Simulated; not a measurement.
# HgS (Metacinnabar): optical spectrum from first principles, part 2 of 2

Aim: the dielectric function of HgS (Metacinnabar), and the optical constants that follow from it.

DFT, PBE, plane-wave PAW, default files, scalar-relativistic, independent-particle optical response without local fields.

So far. Step 2 (Ground state and bands): There are states at the Fermi level within the smearing, so the occupations stay smeared and the carriers get a Drude term. The cell is left with a pressure of 4.3 GPa, as it stands unrelaxed at this level.

### Step 3. Spectrum (continued)

The Im ε, any direction has structure finer than the step of the table below, so its rows give means over 0.5 eV, whole bins alone (the curve runs from 0.3 to 22 eV). Peaks (eV: height): 2.70: 7.93, 5.55: 9.63, 6.95: 9.56.

Im ε, any direction against photon energy; means over each step:

photon energy (eV), Im ε, any direction and a bar:
```
      1.0       4.13 #############
      1.5       4.04 #############
      2.0       4.61 ###############
      2.5       6.82 #######################
      3.0       6.76 #######################
      3.5       5.23 #################
      4.0       4.45 ###############
      4.5       4.20 ##############
      5.0       4.57 ###############
      5.5       8.44 #############################
      6.0       6.71 #######################
      6.5       5.67 ###################
      7.0       8.64 ##############################
      7.5       6.65 #######################
      8.0       5.87 ####################
      8.5       3.79 ############
      9.0       3.44 ###########
      9.5       3.04 #########
     10.0       2.62 ########
     10.5       1.82 #####
     11.0       1.50 ####
     11.5       1.70 ####
     12.0       1.25 ###
     12.5       1.71 ####
     13.0       1.69 ####
     13.5       1.27 ###
     14.0       0.93 ##
     14.5       0.83 #
     15.0       0.69 #
     15.5       0.67 #
     16.0       0.68 #
     16.5       0.60 
     17.0       0.58 
     17.5       0.79 #
     18.0       1.15 ##
     18.5       1.12 ##
     19.0       0.78 #
     19.5       0.68 #
     20.0       0.59 
     20.5       0.52 
     21.0       0.62 
     21.5       0.50
```

The Re ε, any direction by photon energy:

| photon energy (eV) | Re ε, any direction |
| --- | --- |
| 1 | 9.26 |
| 2 | 8.85 |
| 3 | 4.81 |
| 4 | 4.38 |
| 5 | 5.89 |
| 6 | 1.40 |
| 7 | 1.37 |
| 8 | -1.86 |
| 9 | -1.10 |
| 10 | -1.41 |
| 11 | -0.433 |
| 12 | -0.126 |
| 13 | -0.379 |
| 14 | -0.231 |
| 15 | 0.0921 |
| 16 | 0.337 |
| 17 | 0.635 |
| 18 | 0.790 |
| 19 | 0.200 |
| 20 | 0.409 |
| 21 | 0.542 |
| 22 | 0.549 |

Values under 1 per cm are given as 1. Table of absorption coefficient, any direction by photon energy:

| photon energy (eV) | absorption coefficient, any direction (1/cm) |
| --- | --- |
| 0.500 | 35663 |
| 1.000 | 66901 |
| 1.500 | 1.0e5 |
| 2.000 | 1.5e5 |
| 2.500 | 2.8e5 |
| 3.000 | 4.0e5 |
| 3.500 | 3.9e5 |
| 4.000 | 3.9e5 |
| 4.500 | 4.0e5 |
| 5.000 | 4.4e5 |
| 5.500 | 9.1e5 |
| 6.000 | 9.8e5 |
| 6.500 | 8.2e5 |
| 7.000 | 1.4e6 |
| 7.500 | 1.4e6 |
| 8.000 | 1.6e6 |
| 8.500 | 1.4e6 |
| 9.000 | 1.4e6 |
| 9.500 | 1.4e6 |
| 10.000 | 1.5e6 |
| 10.500 | 1.4e6 |
| 11.000 | 1.1e6 |
| 11.500 | 1.2e6 |
| 12.000 | 9.7e5 |
| 12.500 | 1.1e6 |
| 13.000 | 1.4e6 |
| 13.500 | 1.3e6 |
| 14.000 | 1.1e6 |
| 14.500 | 9.5e5 |
| 15.000 | 8.2e5 |
| 15.500 | 7.3e5 |
| 16.000 | 7.5e5 |
| 16.500 | 6.4e5 |
| 17.000 | 5.7e5 |
| 17.500 | 6.9e5 |
| 18.000 | 1.0e6 |
| 18.500 | 1.2e6 |
| 19.000 | 1.0e6 |
| 19.500 | 9.1e5 |
| 20.000 | 8.1e5 |
| 20.500 | 6.5e5 |
| 21.000 | 8.2e5 |
| 21.500 | 6.7e5 |
| 22.000 | 6.4e5 |

The loss function −Im 1/ε at q → 0, any direction has structure finer than the step of the table below, so its rows give means over 0.5 eV, whole bins alone (the curve runs from 0.3 to 22 eV). Peaks (eV: height): 12.05: 0.870, 15.00: 1.47, 19.05: 1.28, 21.30: 1.08.

Table of loss function −Im 1/ε at q → 0, any direction by energy loss; means over each step:

| energy loss (eV) | loss function −Im 1/ε at q → 0, any direction |
| --- | --- |
| 1.0 | 0.0399 |
| 1.5 | 0.0428 |
| 2.0 | 0.0461 |
| 2.5 | 0.0588 |
| 3.0 | 0.0971 |
| 3.5 | 0.115 |
| 4.0 | 0.114 |
| 4.5 | 0.101 |
| 5.0 | 0.0803 |
| 5.5 | 0.0808 |
| 6.0 | 0.142 |
| 6.5 | 0.134 |
| 7.0 | 0.108 |
| 7.5 | 0.150 |
| 8.0 | 0.154 |
| 8.5 | 0.226 |
| 9.0 | 0.262 |
| 9.5 | 0.294 |
| 10.0 | 0.306 |
| 10.5 | 0.414 |
| 11.0 | 0.606 |
| 11.5 | 0.562 |
| 12.0 | 0.767 |
| 12.5 | 0.578 |
| 13.0 | 0.571 |
| 13.5 | 0.714 |
| 14.0 | 1.01 |
| 14.5 | 1.21 |
| 15.0 | 1.41 |
| 15.5 | 1.26 |
| 16.0 | 1.15 |
| 16.5 | 1.03 |
| 17.0 | 0.757 |
| 17.5 | 0.564 |
| 18.0 | 0.597 |
| 18.5 | 0.819 |
| 19.0 | 1.17 |
| 19.5 | 1.13 |
| 20.0 | 1.14 |
| 20.5 | 0.943 |
| 21.0 | 0.927 |
| 21.5 | 0.970 |

Table of refractive index n and extinction k by photon energy:

| photon energy (eV) | n | k |
| --- | --- | --- |
| 1 | 3.11 | 0.660 |
| 2 | 3.07 | 0.743 |
| 3 | 2.56 | 1.31 |
| 4 | 2.30 | 0.961 |
| 5 | 2.58 | 0.863 |
| 6 | 2.01 | 1.62 |
| 7 | 2.35 | 2.04 |
| 8 | 1.49 | 2.02 |
| 9 | 1.13 | 1.54 |
| 10 | 0.875 | 1.47 |
| 11 | 0.733 | 0.985 |
| 12 | 0.718 | 0.801 |
| 13 | 0.822 | 1.03 |
| 14 | 0.604 | 0.772 |
| 15 | 0.620 | 0.540 |
| 16 | 0.744 | 0.465 |
| 17 | 0.862 | 0.329 |
| 18 | 1.05 | 0.557 |
| 19 | 0.697 | 0.535 |
| 20 | 0.754 | 0.400 |
| 21 | 0.831 | 0.386 |
| 22 | 0.794 | 0.286 |

From ε follow the optical constants at some laser and lamp lines:

| wavelength (nm) | n | k | R (%) | 1/α |
| --- | --- | --- | --- | --- |
| 1550 | 3.19 | 0.675 | 29.1 | 183 nm |
| 1064 | 3.08 | 0.653 | 27.8 | 130 nm |
| 633 | 3.06 | 0.731 | 28.1 | 69 nm |
| 532 | 3.13 | 0.901 | 30.0 | 47 nm |
| 308 | 2.30 | 0.956 | 22.1 | 26 nm |
| 248 | 2.58 | 0.863 | 23.9 | 23 nm |
| 193 | 2.10 | 1.267 | 25.1 | 12 nm |

In reflection the computed colour is grey: x = 0.303, y = 0.323, luminous reflectivity 30 %.

### Step 4. Summary of results

| Quantity | Value |
| --- | --- |
| gap on the path | 0 eV |
| main peak of the optical conductivity above 1 eV, first axis | 6.99 eV |
| Drude plasma energy, first axis | 0.336 eV |

At this level (PBE, independent particles) HgS is a semimetal or has a tiny gap, with few carriers whose number hangs on mesh and smearing, and a Drude plasma energy of 0.3 eV; it reflects 29 % at 550 nm. Along x the bare Drude plasma energy is 0.3 eV; Re ε first rises through zero at 12.06 eV, higher, since interband strength adds to the carriers'. In reflection the computed colour is grey: x = 0.303, y = 0.323, luminous reflectivity 30 %. In the base run ε includes the program's bounded estimate of what the bands above those summed add. The carriers' damping of 0.1 eV is typed, not computed; at 0.8 eV the carriers give 1 % of Im ε along the first axis; the rest comes from the sum over bands, which at low energy also holds close bands and the noise of the mesh. Spin-orbit coupling is left out although heavy atoms are present. Bands touch or overlap by little at this level, so the carriers are few and their weight hangs on smearing, mesh and functional. The Fermi-Dirac width of 0.05 eV acts as an electron temperature of 580 K in the carriers' term.

Measured cost of this study's runs, whether or not they are used above (PBE, HgS, 2 atoms, cutoff 420 eV), all on 4 threads of Intel Xeon Platinum 8488C (Sapphire Rapids), shared host:

| run | k-mesh | dense mesh | wall time |
| --- | --- | --- | --- |
| SCF and bands | 7×7×7 | – | 0.92 s |
| SCF and optical response | 9×9×9 | 14×14×14 | 29 s |

[Logs are printed without paths, hosts, clocks, repeated set-up lines and the standing remarks that a program may print on its own settings, such as how far it seeks lower states.]

[Hosts, paths, dates, database ids (printed as entryN), source tags and the programs' standing remarks are cut or masked in the printed files.]
